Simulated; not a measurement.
# Gaps and forces of glassy CaAl2Si2O8 (156 atoms) up the ladder of functionals

Aim: see how levels and forces of glassy CaAl2Si2O8 (156 atoms) change from semilocal to hybrid functionals, and at what cost.

Program: an electronic-structure code. Level of theory: Kohn-Sham DFT, PBE, PAW (set soft_2), plane waves. Results are calculated unless marked as measured.

**Experiments to compare with.** A Ca0.25Al0.5Si0.5O2 glass plate was measured by high-energy x-ray diffraction at 20 K and the Si-O distance was fitted in the PDF (“Polyhedral units and network connectivity in calcium aluminosilicate glasses from high-energy x-ray diffraction”, 2000, arxiv:cond-mat/0007490): nearest Si–O distance 1.6 Å; number of O about Si 3.85; nearest Al–O distance 1.75 Å; number of O about Al 4; nearest Ca–O distance 2.36 Å (by high-energy XRD, Gaussian fit to PDF); number of O about Ca 5.2 (by high-energy XRD, Gaussian fit to PDF).

Report form: the programs' logs are mostly left out.

**1. Starting point**

The cell holds 156 atoms: 24 Al, 12 Ca, 96 O and 24 Si. Its edges and angles: a = 12.697 Å, b = 12.697 Å, c = 12.697 Å, α = 90.0°, β = 90.0°, γ = 90.0°. 156 atoms (24 Al, 12 Ca, 96 O, 24 Si) placed at random at 2.71 g/cm³, melted at 4500 K for 20 ps at fixed volume with the Morse and Coulomb pair potential with partial charges (Pedone, Malavasi, Menziani, Cormack and Segre, J. Phys. Chem. B 110, 11780 (2006)). Quenched from 4500 K to 300 K at 20 K/ps and fixed volume, held 5 ps. The starting density is a measured one.

Limits known from the start: The quench rate of 20 K/ps is orders of magnitude faster than experiment, which tends to freeze in extra defects. The starting topology of bonds comes from the classical model, and needn't be the one that DFT or experiment would give. Sampling is at Γ alone, for a cell whose shortest periodic width is 13 Å.

**2. Plane-wave single point**

The first run fixes the reference, at a cutoff of 420 eV.

input.yaml

```yaml
crystal:
  lattice:
    - [12.6974, 0.0, 0.0]
    - [0.0, 12.6974, 0.0]
    - [0.0, 0.0, 12.6974]
  atoms:
    - { symbol: Al, position: [0.56658, 0.30029, 0.33782] }
    - { symbol: Al, position: [0.53277, 0.42314, 0.60613] }
    - { symbol: Al, position: [0.29479, 0.44491, 0.50195] }
    - { symbol: Al, position: [0.64393, 0.75861, 0.45391] }
    - { symbol: Al, position: [0.40032, 0.09481, 0.91213] }
    - { symbol: Al, position: [0.52069, 0.45532, 0.18928] }
    - { symbol: Al, position: [0.94647, 0.02836, 0.01197] }
    - { symbol: Al, position: [0.36113, 0.63412, 0.23166] }
    - { symbol: Al, position: [0.86659, 0.52799, 0.28721] }
    - { symbol: Al, position: [0.51829, 0.54137, 0.42022] }
    - { symbol: Al, position: [0.29847, 0.29778, 0.05561] }
    - { symbol: Al, position: [0.28475, 0.7871, 0.56] }
    - { symbol: Al, position: [0.72964, 0.13894, 0.97939] }
    - { symbol: Al, position: [0.02284, 0.9352, 0.37118] }
    - { symbol: Al, position: [0.76051, 0.89301, 0.01958] }
    - { symbol: Al, position: [0.806, 0.02039, 0.80943] }
    - { symbol: Al, position: [0.26535, 0.42095, 0.77013] }
    - { symbol: Al, position: [0.32884, 0.76506, 0.98311] }
    - { symbol: Al, position: [0.09729, 0.56529, 0.21111] }
    - { symbol: Al, position: [0.80941, 0.84304, 0.26873] }
    - { symbol: Al, position: [0.61629, 0.92101, 0.6709] }
    - { symbol: Al, position: [0.41672, 0.82093, 0.39974] }
    - { symbol: Al, position: [0.5501, 0.80766, 0.87866] }
    - { symbol: Al, position: [0.56637, 0.01407, 0.07736] }
    - { symbol: Ca, position: [0.92488, 0.69572, 0.4396] }
    - { symbol: Ca, position: [0.81994, 0.78392, 0.79286] }
    - { symbol: Ca, position: [0.10298, 0.1555, 0.1587] }
    - { symbol: Ca, position: [0.56986, 0.99663, 0.30865] }
    - { symbol: Ca, position: [0.9412, 0.69953, 0.07852] }
    - { symbol: Ca, position: [0.51721, 0.70167, 0.63833] }
    - { symbol: Ca, position: [0.40441, 0.96756, 0.68078] }
    - { symbol: Ca, position: [0.9605, 0.21374, 0.45514] }
    [... 118 atom lines left out ...]
    - { symbol: Si, position: [0.78144, 0.44347, 0.51202] }
    - { symbol: Si, position: [0.26747, 0.0176, 0.41341] }
    - { symbol: Si, position: [0.10195, 0.26846, 0.90021] }
    - { symbol: Si, position: [0.26148, 0.666, 0.77392] }
    - { symbol: Si, position: [0.5464, 0.54537, 0.84228] }
    - { symbol: Si, position: [0.69668, 0.22843, 0.78303] }
kpoints:
  mp_grid: { grid: [1, 1, 1] }
hamiltonian:
  xc: pbe
scf:
  occupations: { method: fixed }
output:
  forces: true
  stress: true
  populations: true
  dos:
    method: { smearing: { sigma: 0.08 } }
    de: 0.1
    projected: { site_lists: { Al: [Al], Ca: [Ca], O: [O], Si: [Si] } }
  eigenvalues: true
  write_density: true
  write_potential: true
  volumetric_format: npy
```

On the command line:

```sh
$ dft run input.yaml --threads 6 --pin off --max-ram 102400MiB --backend cuda --events-out ev --progress --plain --runs-dir out
```

Run time: 4.3 s. Hardware: 1 × NVIDIA H100 80GB HBM3 with 6 threads of AMD EPYC 7R13 (Zen 3), shared host; peak memory 1.3 GiB; 7.3 s of CPU time.

That memory is the host's; the program planned up to 5.8 GiB on the GPU.

Numbers from this run:

| Property | Result |
| --- | --- |
| free energy | -104628.0417 eV |
| free energy per atom | -670.6926 eV/atom |
| SCF cycles | 9 |
| pressure | 4.486 GPa |
| r.m.s. force component | 1.256 eV/Å |
| longest force | 5.076 eV/Å |
| Fermi energy | 4.389 eV |
| gap (highest filled to lowest empty level) | 3.441 eV |
| spilling of the projection | 0.01217 |

The r.m.s. force component of 1.3 eV/Å and the pressure of 4.5 GPa set the scale for the differences below.

**3. Functional HSE06**

HSE06 mixes in a quarter of exact exchange at short range, which counters self-interaction, at a higher cost.

This step: Kohn-Sham DFT, HSE06, PAW (set soft_2), plane waves.

Changes to input.yaml since step 2:

```diff
@@ -10,3 +10,3 @@
 hamiltonian:
-  xc: pbe
+  xc: hse06
 scf:
@@ -22,4 +22 @@
   eigenvalues: true
-  write_density: true
-  write_potential: true
-  volumetric_format: npy
```

Elapsed: 83 s, on 1 × NVIDIA H100 80GB HBM3 with 6 threads; peak memory 6.9 GiB.

That memory is the host's; the program planned up to 7 GiB on the GPU.

The program notes that the exchange threshold is loose for the stress and the SCF threshold is loose for the stress.

Forces differ from the reference by 157 meV/Å r.m.s., 12 % of their size; the pressure by -4.5 GPa and the gap by +1.6 eV. It took 83 s and 17 cycles; the reference's time can't be set against it, since the two runs asked for unlike analyses.

Read from the output:

```yaml
free_energy: -104650.5748 eV
free_energy_per_atom: -670.8370 eV/atom
scf_cycles: 17
pressure: 0.002301 GPa
r_m_s_force_component: 1.202 eV/Å
longest_force: 4.98 eV/Å
fermi_energy: 3.233 eV
spacing_of_highest_filled_and_lowest_empty_level: 4.999 eV
spilling_of_the_projection: 0.01195
```

Length of the force by element and coordination:

| element | coordination | atoms | mean length of the force (eV/Å) | spread | least | most |
| --- | --- | --- | --- | --- | --- | --- |
| Al | all | 24 | 1.92 | 0.975 | 0.499 | 3.67 |
| Ca | all | 12 | 0.772 | 0.403 | 0.266 | 1.81 |
| Ca | 5 | 5 | 0.904 | 0.489 | 0.396 | 1.81 |
| Ca | 6 | 3 | 0.452 | 0.138 | 0.266 | 0.595 |
| Ca | 7 | 4 | 0.846 | 0.263 | 0.497 | 1.18 |
| O | all | 96 | 1.71 | 0.959 | 0.0821 | 4.44 |
| O | 2 | 35 | 1.67 | 1.11 | 0.370 | 4.44 |
| O | 3 | 51 | 1.79 | 0.834 | 0.444 | 3.58 |
| O | 4 | 10 | 1.45 | 0.947 | 0.0821 | 3.54 |
| Si | all | 24 | 2.57 | 1.06 | 0.813 | 4.98 |

Löwdin charges by element and coordination (they lack the spilled electrons, 0.066 e an atom on average):

| element | coordination | atoms | mean charge (e) | spread | least | most |
| --- | --- | --- | --- | --- | --- | --- |
| Al | all | 24 | 1.37 | 0.0484 | 1.21 | 1.45 |
| Ca | all | 12 | 1.82 | 0.0188 | 1.79 | 1.85 |
| Ca | 5 | 5 | 1.82 | 0.0175 | 1.79 | 1.85 |
| Ca | 6 | 3 | 1.80 | 0.0144 | 1.79 | 1.82 |
| Ca | 7 | 4 | 1.82 | 0.0187 | 1.80 | 1.85 |
| O | all | 96 | -0.908 | 0.0778 | -1.15 | -0.793 |
| O | 2 | 35 | -0.860 | 0.0428 | -0.979 | -0.793 |
| O | 3 | 51 | -0.926 | 0.0802 | -1.15 | -0.801 |
| O | 4 | 10 | -0.988 | 0.0508 | -1.06 | -0.890 |
| Si | all | 24 | 1.78 | 0.037 | 1.69 | 1.84 |

States in the cell by windows of 1 eV, zero at the Fermi level; the larger projections on atomic orbitals stand beside the total:

| from (eV) | to (eV) | total | O p |
| --- | --- | --- | --- |
| -10 | -9 | 12.4 | 8.5 |
| -9 | -8 | 13.9 | 9.8 |
| -8 | -7 | 24.0 | 17.8 |
| -7 | -6 | 46.3 | 35.8 |
| -6 | -5 | 53.5 | 42.5 |
| -5 | -4 | 75.5 | 63.4 |
| -4 | -3 | 92.6 | 82.8 |
| -3 | -2 | 108.9 | 101.8 |
| -2 | -1 | 98.3 | 93.6 |
| -1 | 0 | 47.2 | 45.2 |
| 0 | 1 | 1.2 | 1.2 |
| 1 | 4 | 0.0 | 0.0 |
| 4 | 5 | 0.9 | 0.0 |

The curve was stored every 0.100 eV, coarse against its broadening of 0.08 eV, so these counts are rough.

With fixed occupations the program's Fermi level is the highest filled level; weight inside the gap is the broadening of levels at its edges.

Between -26 and -10 eV lie 266 more states.

The levels nearest the highest filled one (over half full), pooled over k-points and spins:

| level less the highest filled one (eV) | occupation |
| --- | --- |
| -0.389 | 2 |
| -0.265 | 2 |
| -0.182 | 2 |
| -0.145 | 2 |
| -0.0896 | 2 |
| 0 | 2 |
| 5.00 | 0 |
| 5.68 | 0 |
| 6.04 | 0 |
| 6.31 | 0 |
| 6.37 | 0 |
| 6.59 | 0 |

**4. Functional r2SCAN (500 eV)**

The meta-GGA r2SCAN uses the kinetic energy density as well as the density and its gradient. Besides, the cutoff goes from 420 to 500 eV.

This step: Kohn-Sham DFT, r2SCAN, PAW (set soft_2), plane waves.

Changes to input.yaml since step 3:

```diff
@@ -10,3 +10,3 @@
 hamiltonian:
-  xc: hse06
+  xc: r2scan
 scf:
```

It took 6.5 s on 1 × NVIDIA H100 80GB HBM3 with 6 threads; peak memory 1.6 GiB; 11 s of CPU time.

That memory is the host's; the program planned up to 6.9 GiB on the GPU.

Forces differ from the reference by 126 meV/Å r.m.s., 10 % of their size; the pressure by -4.5 GPa and the gap by +0.54 eV. It took 6.5 s and 10 cycles; the reference's time can't be set against it, since the two runs asked for unlike analyses.

**5. Functional LDA**

LDA has no gradient correction and tends to overbind.

This step: Kohn-Sham DFT, LDA, PAW (set soft_2), plane waves.

Changes to input.yaml since step 4:

```diff
@@ -10,3 +10,3 @@
 hamiltonian:
-  xc: r2scan
+  xc: lda
 scf:
```

It took 3.8 s on 1 × NVIDIA H100 80GB HBM3 with 6 threads; peak memory 1.3 GiB; 6.7 s of CPU time.

That memory is the host's; the program planned up to 5.8 GiB on the GPU.

Forces differ from the reference by 147 meV/Å r.m.s., 12 % of their size; the pressure by -7.4 GPa and the gap by -0.16 eV.

**6. Functional PBE0**

PBE0 mixes in a quarter of exact exchange at all ranges.

This step: Kohn-Sham DFT, PBE0, PAW (set soft_2), plane waves.

Changes to input.yaml since step 5:

```diff
@@ -10,3 +10,3 @@
 hamiltonian:
-  xc: lda
+  xc: pbe0
 scf:
```

Run time: 87 s. Hardware: 1 × NVIDIA H100 80GB HBM3 with 6 threads; peak memory 6.9 GiB.

That memory is the host's; the program planned up to 7 GiB on the GPU.

Forces differ from the reference by 159 meV/Å r.m.s., 13 % of their size; the pressure by -4.6 GPa and the gap by +2.3 eV. It took 87 s and 18 cycles; the reference's time can't be set against it, since the two runs asked for unlike analyses.

**7. Functional PBEsol**

PBEsol restores the gradient expansion of exchange for slowly varying densities and usually gives shorter bonds in solids than PBE.

This step: Kohn-Sham DFT, PBEsol, PAW (set soft_2), plane waves.

Changes to input.yaml since step 6:

```diff
@@ -10,3 +10,3 @@
 hamiltonian:
-  xc: pbe0
+  xc: pbesol
 scf:
```

It took 4.4 s on 1 × NVIDIA H100 80GB HBM3 with 6 threads; peak memory 1.3 GiB.

That memory is the host's; the program planned up to 5.8 GiB on the GPU.

Forces differ from the reference by 48 meV/Å r.m.s., 3.8 % of their size; the pressure by -3.1 GPa and the gap by -0.070 eV.

**8. Functional B3LYP**

B3LYP mixes in a fifth of exact exchange at all ranges, with LYP correlation.

This step: Kohn-Sham DFT, B3LYP, PAW (set soft_2), plane waves.

Changes to input.yaml since step 7:

```diff
@@ -10,3 +10,3 @@
 hamiltonian:
-  xc: pbesol
+  xc: b3lyp
 scf:
```

Elapsed: 90 s, on 1 × NVIDIA H100 80GB HBM3 with 6 threads; peak memory 6.9 GiB; 6.7 min of CPU time.

That memory is the host's; the program planned up to 7 GiB on the GPU.

Forces differ from the reference by 153 meV/Å r.m.s., 12 % of their size; the pressure by -2.7 GPa and the gap by +1.9 eV. It took 90 s and 17 cycles; the reference's time can't be set against it, since the two runs asked for unlike analyses.

**9. A run with a doubtful setting**

The input is spoilt on purpose; the run shows how that looks.

This step: Kohn-Sham DFT, PBE, PAW (set soft_2), plane waves.

input.yaml, the sections that differ from step 8:

```yaml
hamiltonian:
  xc: pbe
scf:
  max_iter: 60
output:
  forces: true
# crystal, kpoints: as in step 8
```

Wall time 0.06 s (6 threads); peak memory 0.028 GiB.

The run ended with an error.

The program's message: “Error: YAML parse error: `scf.occupations.method` is required: fixed only where the cell keeps a band gap throughout the run, explicit beside scf.occupations.values (under evaluate: without them), els …”

The fault in the input: no occupation method (scf.occupations.method removed). The fix is to set scf.occupations.method back to "fixed".

**10. What each setting buys**

Each row is set against the plane-wave reference (Kohn-Sham DFT, PBE, PAW (set soft_2), plane waves; r.m.s. force component 1.26 eV/Å). Times are for 1 × NVIDIA H100 80GB HBM3 with 6 threads of AMD EPYC 7R13 (Zen 3), shared host. The reference's time includes grids, which some other runs skip.

| run | Δ force, r.m.s. (meV/Å) | share of r.m.s. force (%) | Δ pressure (GPa) | Δ gap (eV) | cycles | time | host memory (GiB) | planned on the GPU (GiB) |
| --- | --- | --- | --- | --- | --- | --- | --- | --- |
| reference | - | - | - | - | 9 | 4.3 s | 1.3 | 5.8 |
| functional HSE06 | 157 | 12.5 | -4.48 | 1.56 | 17 | 83 s | 6.9 | 7 |
| functional r2SCAN (500 eV) | 126 | 10.0 | -4.50 | 0.539 | 10 | 6.5 s | 1.6 | 6.9 |
| functional LDA | 147 | 11.7 | -7.41 | -0.164 | 10 | 3.8 s | 1.3 | 5.8 |
| functional PBE0 | 159 | 12.7 | -4.58 | 2.31 | 18 | 87 s | 6.9 | 7 |
| functional PBEsol | 47.7 | 3.80 | -3.08 | -0.0701 | 10 | 4.4 s | 1.3 | 5.8 |
| functional B3LYP | 153 | 12.2 | -2.72 | 1.90 | 17 | 90 s | 6.9 | 7 |

(Continued in part 2 of 2.)

[Logs are printed without paths, hosts, clocks, repeated set-up lines and the standing remarks that a program may print on its own settings, such as how far it seeks lower states.]

[Hosts, paths, dates, database ids (printed as entryN), source tags and the programs' standing remarks are cut or masked in the printed files.]
